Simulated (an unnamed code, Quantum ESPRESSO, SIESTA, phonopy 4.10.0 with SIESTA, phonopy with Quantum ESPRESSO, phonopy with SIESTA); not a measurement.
# KCaF3 (Pm-3m): converging finite-displacement phonons, part 2 of 3

Wanted: convergence of finite-displacement phonons of KCaF3 (Pm-3m).

Quantum ESPRESSO 7.5; DFT LDA, plane waves, GBRV ultrasoft pseudopotentials (first level; the others are named where they enter).

So far, highest optical zone-centre mode (no LO-TO term) (cm⁻¹): step 5 (from forces to phonons, Quantum ESPRESSO LDA (own cell)) 474.

## Step 7: From forces to phonons, shift 0.02 Å

Level of this step: DFT LDA, numerical atomic orbitals (DZP), PseudoDojo norm-conserving pseudopotentials converted to PSML (phonopy 4.10.0 with SIESTA).

phonons.py reads:

```python
import numpy as np
import phonopy

ph = phonopy.load('phonopy_disp.yaml', produce_fc=False, is_nac=False)
f = np.load('forces.npy')
ph.forces = f - f.mean(axis=1, keepdims=True)
ph.produce_force_constants()
ph.symmetrize_force_constants()
ph.run_qpoints([[0, 0, 0]])
print('THz', np.round(ph.qpoints.frequencies[0], 3))
ph.set_irreps([0, 0, 0], degeneracy_tolerance=0.05)
ph.show_irreps()
```

Run with:

```bash
python phonons.py
```

What it wrote:

```text
THz [-0.     0.     0.     2.701  2.701  2.701  3.366  3.366  3.366  6.041
  6.041  6.041 17.841 17.841 17.841]

-------------------------------
  Irreducible representations
-------------------------------
q-point: [0. 0. 0.]
Point group: m-3m
Point group at q-point: m-3m

Original rotation matrices:

     1         2         3         4         5         6
 --------  --------  --------  --------  --------  --------
  1  0  0  -1  0  0   0 -1  0   0  1  0  -1  0  0   1  0  0
  0  1  0   0 -1  0   1  0  0  -1  0  0   0 -1  0   0  1  0
  0  0  1   0  0 -1   0  0  1   0  0 -1   0  0  1   0  0 -1

     7         8         9        10        11        12
 --------  --------  --------  --------  --------  --------
[...]
13        14        15        16        17        18
 --------  --------  --------  --------  --------  --------
[...]
37        38        39        40        41        42
[...]
43        44        45        46        47        48
[...]
Transformation matrix:

 1.000  0.000  0.000
 0.000  1.000  0.000
[...]
C2        sgd       C3        S6        C4        S4
[...]
C3        S6        C2        sgd       C3        S6
[...]
C4        S4        C3        S6        C4        S4
[...]
C3        S6        C2        sgd       C3        S6
 --------  --------  --------  --------  --------  --------
[...]
C2        sgd       C3        S6        C4        S4
 --------  --------  --------  --------  --------  --------
[...]
0  0 -1   0  0  1   0  0 -1   0  0  1   0  0 -1   0  0  1
  0 -1  0   0  1  0  -1  0  0   1  0  0   0  1  0   0 -1  0

Character table:

  1 (  -0.000): T1u
    ( 3,   0.0) ( 3, 180.0) ( 1,   0.0) ( 1, 180.0) ( 1, 180.0) ( 1,   0.0)
    ( 1,   0.0) ( 1, 180.0) ( 1, 180.0) ( 1,   0.0) ( 1, 180.0) ( 1,   0.0)
    ( 1, 180.0) ( 1,   0.0) ( 1, 180.0) ( 1,   0.0) ( 0,   0.0) ( 0,   0.0)
[...]
4 (   2.701): T2u
[...]
7 (   3.366): T1u
[...]
10 (   6.041): T1u
[...]
13 (  17.841): T1u
[...]
( 0,   0.0) ( 0,   0.0) ( 1, 180.0) ( 1,   0.0) ( 0,   0.0) ( 0,   0.0)
    ( 1, 180.0) ( 1,   0.0) ( 0,   0.0) ( 0,   0.0) ( 1,   0.0) ( 1, 180.0)
```

The highest optical mode goes from 474 cm⁻¹ in the first run to 595 cm⁻¹ in the same cell. The imaginary modes of the first level are gone.

## Step 8: The two compared: Quantum ESPRESSO LDA GBRV ultrasoft 45 (own cell) and SIESTA LDA DZP, shift 0.02 A

Both runs label their modes, so like is set beside like.

Worked out from the results:

```yaml
root_mean_square_difference: 120.5 cm⁻¹
largest_difference: 177.1 cm⁻¹
```

Optical modes, paired by symmetry label. Frequencies side by side, by row:

| q (reciprocal lattice) | mode | Quantum ESPRESSO LDA GBRV ultrasoft 45 (own cell) (cm⁻¹) | SIESTA LDA DZP, shift 0.02 A (cm⁻¹) |
| --- | --- | --- | --- |
| 0 0 0 | 1 | -64.78 | 112.3 |
| 0 0 0 | 2 | -64.78 | 112.3 |
| 0 0 0 | 3 | -64.78 | 112.3 |
| 0 0 0 | 4 | -16.83 | 90.1 |
| 0 0 0 | 5 | -16.83 | 90.1 |
| 0 0 0 | 6 | -16.83 | 90.1 |
| 0 0 0 | 10 | 173.9 | 201.5 |
| 0 0 0 | 11 | 173.9 | 201.5 |
| 0 0 0 | 12 | 173.9 | 201.5 |
| 0 0 0 | 13 | 474.4 | 595.1 |
| 0 0 0 | 14 | 474.4 | 595.1 |
| 0 0 0 | 15 | 474.4 | 595.1 |

The largest difference on the solved modes is 177.1 cm⁻¹, 37 % of the first level's highest frequency, on a mode that goes from 65i to 112 cm⁻¹.

## Step 9: Forces on displaced atoms, shift 0.001 Å

forces.py reads:

```python
import os
import numpy as np
from ase.io import read, write
from ase.units import Rydberg
from ase.calculators.siesta import Siesta
from ase.calculators.siesta.parameters import Species
from glob import glob

def calculator(label):
    return Siesta(label='siesta', directory=label, command='mpirun -n 2 siesta < PREFIX.fdf > PREFIX.out', xc='PW92', basis_set='DZP',
                  energy_shift=0.02 * Rydberg, mesh_cutoff=800 * Rydberg, spin='non-polarized', pseudo_path=os.path.abspath('pseudo'), symlink_pseudos=True,
                  species=[Species(symbol=e, basis_set='DZP', pseudopotential=e + '.psml') for e in ['K', 'Ca', 'F']],
                  fdf_arguments={'kgrid.MonkhorstPack': ['6 0 0 0.0', '0 6 0 0.0', '0 0 6 0.0'], 'SCF.DM.Tolerance': 1e-6, 'MaxSCFIterations': 200, 'SCF.MustConverge': True,
                                 'ElectronicTemperature': '0.01 eV', 'SCF.Mixer.Weight': 0.2, 'SCF.Mixer.History': 8, 'Diag.ParallelOverK': True,
                                 'Grid.CellSampling': ['0.5 0.5 0.0', '0.5 0.0 0.5', '0.0 0.5 0.5']})

forces = []
for name in sorted(glob('POSCAR-*')):
    atoms = read(name, format='vasp')
    atoms.calc = calculator(name.replace('POSCAR', 'disp'))
    forces.append(atoms.get_forces())
    print(name, 'energy', round(atoms.get_potential_energy(), 6), 'eV  largest force', round(float(abs(forces[-1]).max()), 5), 'eV/A', flush=True)
np.save('forces.npy', np.array(forces))
```

POSCAR reads:

```
K  Ca F 
 1.0000000000000000
     4.3197753999999975    0.0000000000000000    0.0000000000000000
     0.0000000000000000    4.3197753999999975    0.0000000000000000
     0.0000000000000000    0.0000000000000000    4.3197753999999975
 K   Ca  F  
   1   1   3
Direct
  0.5000000000000000  0.5000000000000000  0.5000000000000000
  0.0000000000000000  0.0000000000000000  0.0000000000000000
  0.0000000000000000  0.5000000000000000  0.0000000000000000
  0.0000000000000000  0.0000000000000000  0.5000000000000000
  0.5000000000000000  0.0000000000000000  0.0000000000000000
```

displace.py reads:

```python
import phonopy
from phonopy.interface.calculator import read_crystal_structure, write_supercells_with_displacements

cell, info = read_crystal_structure('POSCAR', interface_mode='vasp')
ph = phonopy.Phonopy(cell, supercell_matrix=[1, 1, 1], primitive_matrix='P')
ph.generate_displacements(distance=0.001)
write_supercells_with_displacements('vasp', ph.supercell, ph.supercells_with_displacements)
ph.save('phonopy_disp.yaml')
print(len(ph.supercells_with_displacements), 'displaced supercells of', len(ph.supercell), 'atoms')
```

Run with:

```bash
python displace.py
python forces.py
```

What it wrote:

```text
POSCAR-001 energy -3875.232862 eV  largest force 0.00177 eV/A
POSCAR-002 energy -3875.232854 eV  largest force 0.01752 eV/A
POSCAR-003 energy -3875.232857 eV  largest force 0.01269 eV/A
```

The largest force components lie between 0.0018 and 0.018 eV/Å; forces this small want a tight SCF.

## Step 10: From forces to phonons, shift 0.001 Å

phonons.py is that of step 7.

Run with:

```bash
python phonons.py
```

What it wrote:

```text
THz [-0.     0.     0.     2.493  2.493  2.493  3.35   3.35   3.35   6.08
  6.08   6.08  17.835 17.835 17.835]

-------------------------------
  Irreducible representations
-------------------------------
q-point: [0. 0. 0.]
Point group: m-3m
Point group at q-point: m-3m

Original rotation matrices:

     1         2         3         4         5         6
 --------  --------  --------  --------  --------  --------
  1  0  0  -1  0  0   0 -1  0   0  1  0  -1  0  0   1  0  0
  0  1  0   0 -1  0   1  0  0  -1  0  0   0 -1  0   0  1  0
  0  0  1   0  0 -1   0  0  1   0  0 -1   0  0  1   0  0 -1

     7         8         9        10        11        12
 --------  --------  --------  --------  --------  --------
[...]
13        14        15        16        17        18
 --------  --------  --------  --------  --------  --------
[...]
37        38        39        40        41        42
[...]
43        44        45        46        47        48
[...]
Transformation matrix:

 1.000  0.000  0.000
 0.000  1.000  0.000
[...]
C2        sgd       C3        S6        C4        S4
[...]
C3        S6        C2        sgd       C3        S6
[...]
C4        S4        C3        S6        C4        S4
[...]
C3        S6        C2        sgd       C3        S6
 --------  --------  --------  --------  --------  --------
[...]
C2        sgd       C3        S6        C4        S4
 --------  --------  --------  --------  --------  --------
[...]
0  0 -1   0  0  1   0  0 -1   0  0  1   0  0 -1   0  0  1
  0 -1  0   0  1  0  -1  0  0   1  0  0   0  1  0   0 -1  0

Character table:

  1 (  -0.000): T1u
    ( 3,   0.0) ( 3, 180.0) ( 1,   0.0) ( 1, 180.0) ( 1, 180.0) ( 1,   0.0)
    ( 1,   0.0) ( 1, 180.0) ( 1, 180.0) ( 1,   0.0) ( 1, 180.0) ( 1,   0.0)
    ( 1, 180.0) ( 1,   0.0) ( 1, 180.0) ( 1,   0.0) ( 0,   0.0) ( 0,   0.0)
[...]
4 (   2.493): T2u
[...]
7 (   3.350): T1u
[...]
10 (   6.080): T1u
[...]
13 (  17.835): T1u
[...]
( 0,   0.0) ( 0,   0.0) ( 1, 180.0) ( 1,   0.0) ( 0,   0.0) ( 0,   0.0)
    ( 1, 180.0) ( 1,   0.0) ( 0,   0.0) ( 0,   0.0) ( 1,   0.0) ( 1, 180.0)
```

The highest optical mode goes from 474 cm⁻¹ in the first run to 595 cm⁻¹ in the same cell. The imaginary modes of the first level are gone.

## Step 11: Side by side: Quantum ESPRESSO LDA GBRV ultrasoft 45 (own cell) and SIESTA LDA DZP, shift 0.001 A

Numbers from this step:

```
root-mean-square difference : 118.9 cm⁻¹
largest difference          : 176.5 cm⁻¹
```

Optical modes, paired by symmetry label. Frequencies side by side, by row:

| q (reciprocal lattice) | mode | Quantum ESPRESSO LDA GBRV ultrasoft 45 (own cell) (cm⁻¹) | SIESTA LDA DZP, shift 0.001 A (cm⁻¹) |
| --- | --- | --- | --- |
| 0 0 0 | 1 | -64.78 | 111.7 |
| 0 0 0 | 2 | -64.78 | 111.7 |
| 0 0 0 | 3 | -64.78 | 111.7 |
| 0 0 0 | 4 | -16.83 | 83.16 |
| 0 0 0 | 5 | -16.83 | 83.16 |
| 0 0 0 | 6 | -16.83 | 83.16 |
| 0 0 0 | 10 | 173.9 | 202.8 |
| 0 0 0 | 11 | 173.9 | 202.8 |
| 0 0 0 | 12 | 173.9 | 202.8 |
| 0 0 0 | 13 | 474.4 | 594.9 |
| 0 0 0 | 14 | 474.4 | 594.9 |
| 0 0 0 | 15 | 474.4 | 594.9 |

The largest difference on the solved modes is 176.5 cm⁻¹, 37 % of the first level's highest frequency, on a mode that goes from 65i to 112 cm⁻¹.

## Step 12: Displaced cells, shift 0.005 Å

forces.py is that of step 9.

POSCAR is that of step 9.

displace.py: that of step 9 with these lines changed.

```diff
@@ -5,3 +5,3 @@
 ph = phonopy.Phonopy(cell, supercell_matrix=[1, 1, 1], primitive_matrix='P')
-ph.generate_displacements(distance=0.001)
+ph.generate_displacements(distance=0.005)
 write_supercells_with_displacements('vasp', ph.supercell, ph.supercells_with_displacements)
```

Run with:

```bash
python displace.py
python forces.py
```

What it wrote:

```text
POSCAR-001 energy -3875.23284 eV  largest force 0.00895 eV/A
POSCAR-002 energy -3875.232645 eV  largest force 0.08667 eV/A
POSCAR-003 energy -3875.232742 eV  largest force 0.06472 eV/A
```

The largest force components lie between 0.0089 and 0.087 eV/Å.

## Step 13: Force constants by phonopy, shift 0.005 Å

phonons.py is that of step 10.

Run with:

```bash
python phonons.py
```

What it wrote:

```text
THz [-0.    -0.     0.     2.612  2.612  2.612  3.383  3.383  3.383  6.11
  6.11   6.11  17.897 17.897 17.897]

-------------------------------
  Irreducible representations
-------------------------------
q-point: [0. 0. 0.]
Point group: m-3m
Point group at q-point: m-3m

Original rotation matrices:

     1         2         3         4         5         6
 --------  --------  --------  --------  --------  --------
  1  0  0  -1  0  0   0 -1  0   0  1  0  -1  0  0   1  0  0
  0  1  0   0 -1  0   1  0  0  -1  0  0   0 -1  0   0  1  0
  0  0  1   0  0 -1   0  0  1   0  0 -1   0  0  1   0  0 -1

     7         8         9        10        11        12
 --------  --------  --------  --------  --------  --------
[...]
13        14        15        16        17        18
 --------  --------  --------  --------  --------  --------
[...]
37        38        39        40        41        42
[...]
43        44        45        46        47        48
[...]
Transformation matrix:

 1.000  0.000  0.000
 0.000  1.000  0.000
[...]
C2        sgd       C3        S6        C4        S4
[...]
C3        S6        C2        sgd       C3        S6
[...]
C4        S4        C3        S6        C4        S4
[...]
C3        S6        C2        sgd       C3        S6
 --------  --------  --------  --------  --------  --------
[...]
C2        sgd       C3        S6        C4        S4
 --------  --------  --------  --------  --------  --------
[...]
0  0 -1   0  0  1   0  0 -1   0  0  1   0  0 -1   0  0  1
  0 -1  0   0  1  0  -1  0  0   1  0  0   0  1  0   0 -1  0

Character table:

  1 (  -0.000): T1u
    ( 3,   0.0) ( 3, 180.0) ( 1,   0.0) ( 1, 180.0) ( 1, 180.0) ( 1,   0.0)
    ( 1,   0.0) ( 1, 180.0) ( 1, 180.0) ( 1,   0.0) ( 1, 180.0) ( 1,   0.0)
    ( 1, 180.0) ( 1,   0.0) ( 1, 180.0) ( 1,   0.0) ( 0,   0.0) ( 0,   0.0)
[...]
4 (   2.612): T2u
[...]
7 (   3.383): T1u
[...]
10 (   6.110): T1u
[...]
13 (  17.897): T1u
[...]
( 0,   0.0) ( 0,   0.0) ( 1, 180.0) ( 1,   0.0) ( 0,   0.0) ( 0,   0.0)
    ( 1, 180.0) ( 1,   0.0) ( 0,   0.0) ( 0,   0.0) ( 1,   0.0) ( 1, 180.0)
```

The highest optical mode goes from 474 cm⁻¹ in the first run to 597 cm⁻¹ in the same cell. The imaginary modes of the first level are gone.

## Step 14: The two compared: Quantum ESPRESSO LDA GBRV ultrasoft 45 (own cell) and SIESTA LDA DZP, shift 0.005 A

Numbers from this step:

| Item | Value |
| --- | --- |
| root-mean-square difference | 120.7 cm⁻¹ |
| largest difference | 177.6 cm⁻¹ |

Optical modes, paired by symmetry label. Frequencies side by side, by row:

| q (reciprocal lattice) | mode | Quantum ESPRESSO LDA GBRV ultrasoft 45 (own cell) (cm⁻¹) | SIESTA LDA DZP, shift 0.005 A (cm⁻¹) |
| --- | --- | --- | --- |
| 0 0 0 | 1 | -64.78 | 112.8 |
| 0 0 0 | 2 | -64.78 | 112.8 |
| 0 0 0 | 3 | -64.78 | 112.8 |
| 0 0 0 | 4 | -16.83 | 87.14 |
| 0 0 0 | 5 | -16.83 | 87.14 |
| 0 0 0 | 6 | -16.83 | 87.14 |
| 0 0 0 | 10 | 173.9 | 203.8 |
| 0 0 0 | 11 | 173.9 | 203.8 |
| 0 0 0 | 12 | 173.9 | 203.8 |
| 0 0 0 | 13 | 474.4 | 597 |
| 0 0 0 | 14 | 474.4 | 597 |
| 0 0 0 | 15 | 474.4 | 597 |

The largest difference on the solved modes is 177.6 cm⁻¹, 37 % of the first level's highest frequency, on a mode that goes from 65i to 113 cm⁻¹.

## Step 15: Forces on displaced atoms, shift 0.05 Å

forces.py is that of step 12.

POSCAR is that of step 12.

displace.py: that of step 12 with these lines changed.

```diff
@@ -5,3 +5,3 @@
 ph = phonopy.Phonopy(cell, supercell_matrix=[1, 1, 1], primitive_matrix='P')
-ph.generate_displacements(distance=0.005)
+ph.generate_displacements(distance=0.05)
 write_supercells_with_displacements('vasp', ph.supercell, ph.supercells_with_displacements)
```

Run with:

```bash
python displace.py
python forces.py
```

What it wrote:

```text
POSCAR-001 energy -3875.230664 eV  largest force 0.08764 eV/A
POSCAR-002 energy -3875.21119 eV  largest force 0.87045 eV/A
POSCAR-003 energy -3875.220973 eV  largest force 0.64004 eV/A
```

The largest force components lie between 0.088 and 0.87 eV/Å.

## Step 16: From forces to phonons, shift 0.05 Å

phonons.py is that of step 13.

Run with:

```bash
python phonons.py
```

What it wrote:

```text
THz [-0.     0.     0.     2.576  2.576  2.576  3.315  3.315  3.315  6.033
  6.033  6.033 17.879 17.879 17.879]

-------------------------------
  Irreducible representations
-------------------------------
q-point: [0. 0. 0.]
Point group: m-3m
Point group at q-point: m-3m

Original rotation matrices:

     1         2         3         4         5         6
 --------  --------  --------  --------  --------  --------
  1  0  0  -1  0  0   0 -1  0   0  1  0  -1  0  0   1  0  0
  0  1  0   0 -1  0   1  0  0  -1  0  0   0 -1  0   0  1  0
  0  0  1   0  0 -1   0  0  1   0  0 -1   0  0  1   0  0 -1

     7         8         9        10        11        12
 --------  --------  --------  --------  --------  --------
[...]
13        14        15        16        17        18
 --------  --------  --------  --------  --------  --------
[...]
37        38        39        40        41        42
[...]
43        44        45        46        47        48
[...]
Transformation matrix:

 1.000  0.000  0.000
 0.000  1.000  0.000
[...]
C2        sgd       C3        S6        C4        S4
[...]
C3        S6        C2        sgd       C3        S6
[...]
C4        S4        C3        S6        C4        S4
[...]
C3        S6        C2        sgd       C3        S6
 --------  --------  --------  --------  --------  --------
[...]
C2        sgd       C3        S6        C4        S4
 --------  --------  --------  --------  --------  --------
[...]
0  0 -1   0  0  1   0  0 -1   0  0  1   0  0 -1   0  0  1
  0 -1  0   0  1  0  -1  0  0   1  0  0   0  1  0   0 -1  0

Character table:

  1 (  -0.000): T1u
    ( 3,   0.0) ( 3, 180.0) ( 1,   0.0) ( 1, 180.0) ( 1, 180.0) ( 1,   0.0)
    ( 1,   0.0) ( 1, 180.0) ( 1, 180.0) ( 1,   0.0) ( 1, 180.0) ( 1,   0.0)
    ( 1, 180.0) ( 1,   0.0) ( 1, 180.0) ( 1,   0.0) ( 0,   0.0) ( 0,   0.0)
[...]
4 (   2.576): T2u
[...]
7 (   3.315): T1u
[...]
10 (   6.033): T1u
[...]
13 (  17.879): T1u
[...]
( 0,   0.0) ( 0,   0.0) ( 1, 180.0) ( 1,   0.0) ( 0,   0.0) ( 0,   0.0)
    ( 1, 180.0) ( 1,   0.0) ( 0,   0.0) ( 0,   0.0) ( 1,   0.0) ( 1, 180.0)
```

The highest optical mode goes from 474 cm⁻¹ in the first run to 596 cm⁻¹ in the same cell. The imaginary modes of the first level are gone.

## Step 17: The two compared: Quantum ESPRESSO LDA GBRV ultrasoft 45 (own cell) and SIESTA LDA DZP, shift 0.05 A

Numbers from this step:

* root-mean-square difference: 119.3 cm⁻¹
* largest difference: 175.3 cm⁻¹

Optical modes, paired by symmetry label. Frequencies side by side, by row:

| q (reciprocal lattice) | mode | Quantum ESPRESSO LDA GBRV ultrasoft 45 (own cell) (cm⁻¹) | SIESTA LDA DZP, shift 0.05 A (cm⁻¹) |
| --- | --- | --- | --- |
| 0 0 0 | 1 | -64.78 | 110.6 |
| 0 0 0 | 2 | -64.78 | 110.6 |
| 0 0 0 | 3 | -64.78 | 110.6 |
| 0 0 0 | 4 | -16.83 | 85.91 |
| 0 0 0 | 5 | -16.83 | 85.91 |
| 0 0 0 | 6 | -16.83 | 85.91 |
| 0 0 0 | 10 | 173.9 | 201.2 |
| 0 0 0 | 11 | 173.9 | 201.2 |
| 0 0 0 | 12 | 173.9 | 201.2 |
| 0 0 0 | 13 | 474.4 | 596.4 |
| 0 0 0 | 14 | 474.4 | 596.4 |
| 0 0 0 | 15 | 474.4 | 596.4 |

The largest difference on the solved modes is 175.3 cm⁻¹, 37 % of the first level's highest frequency, on a mode that goes from 65i to 111 cm⁻¹.

## Step 18: Displaced cells, shift 0.1 Å

forces.py is that of step 15.

POSCAR is that of step 15.

displace.py: that of step 15 with these lines changed.

```diff
@@ -5,3 +5,3 @@
 ph = phonopy.Phonopy(cell, supercell_matrix=[1, 1, 1], primitive_matrix='P')
-ph.generate_displacements(distance=0.05)
+ph.generate_displacements(distance=0.1)
 write_supercells_with_displacements('vasp', ph.supercell, ph.supercells_with_displacements)
```

Run with:

```bash
python displace.py
python forces.py
```

What it wrote:

```text
POSCAR-001 energy -3875.223991 eV  largest force 0.18046 eV/A
POSCAR-002 energy -3875.144937 eV  largest force 1.78996 eV/A
POSCAR-003 energy -3875.185375 eV  largest force 1.28196 eV/A
```

The largest force components lie between 0.18 and 1.8 eV/Å.

## Step 19: Force constants by phonopy, shift 0.1 Å

phonons.py is that of step 16.

Run with:

```bash
python phonons.py
```

What it wrote:

```text
THz [-0.     0.     0.     2.349  2.349  2.349  3.306  3.306  3.306  6.
  6.     6.    17.985 17.985 17.985]

-------------------------------
  Irreducible representations
-------------------------------
q-point: [0. 0. 0.]
Point group: m-3m
Point group at q-point: m-3m

Original rotation matrices:

     1         2         3         4         5         6
 --------  --------  --------  --------  --------  --------
  1  0  0  -1  0  0   0 -1  0   0  1  0  -1  0  0   1  0  0
  0  1  0   0 -1  0   1  0  0  -1  0  0   0 -1  0   0  1  0
  0  0  1   0  0 -1   0  0  1   0  0 -1   0  0  1   0  0 -1

     7         8         9        10        11        12
 --------  --------  --------  --------  --------  --------
[...]
13        14        15        16        17        18
 --------  --------  --------  --------  --------  --------
[...]
37        38        39        40        41        42
[...]
43        44        45        46        47        48
[...]
Transformation matrix:

 1.000  0.000  0.000
 0.000  1.000  0.000
[...]
C2        sgd       C3        S6        C4        S4
[...]
C3        S6        C2        sgd       C3        S6
[...]
C4        S4        C3        S6        C4        S4
[...]
C3        S6        C2        sgd       C3        S6
 --------  --------  --------  --------  --------  --------
[...]
C2        sgd       C3        S6        C4        S4
 --------  --------  --------  --------  --------  --------
[...]
0  0 -1   0  0  1   0  0 -1   0  0  1   0  0 -1   0  0  1
  0 -1  0   0  1  0  -1  0  0   1  0  0   0  1  0   0 -1  0

Character table:

  1 (  -0.000): T1u
    ( 3,   0.0) ( 3, 180.0) ( 1,   0.0) ( 1, 180.0) ( 1, 180.0) ( 1,   0.0)
    ( 1,   0.0) ( 1, 180.0) ( 1, 180.0) ( 1,   0.0) ( 1, 180.0) ( 1,   0.0)
    ( 1, 180.0) ( 1,   0.0) ( 1, 180.0) ( 1,   0.0) ( 0,   0.0) ( 0,   0.0)
[...]
4 (   2.349): T2u
[...]
7 (   3.306): T1u
[...]
10 (   6.000): T1u
[...]
13 (  17.985): T1u
[...]
( 0,   0.0) ( 0,   0.0) ( 1, 180.0) ( 1,   0.0) ( 0,   0.0) ( 0,   0.0)
    ( 1, 180.0) ( 1,   0.0) ( 0,   0.0) ( 0,   0.0) ( 1,   0.0) ( 1, 180.0)
```

The highest optical mode goes from 474 cm⁻¹ in the first run to 600 cm⁻¹ in the same cell. The imaginary modes of the first level are gone.

(Continued in part 3 of 3.)

[Host names and launcher messages were left out of these logs when they were recorded.]

[Logs are printed without paths, hosts, clocks, repeated set-up lines and the standing remarks that a program may print on its own settings, such as how far it seeks lower states.]

[Hosts, paths, dates, database ids (printed as entryN), source tags and the programs' standing remarks are cut or masked in the printed files.]
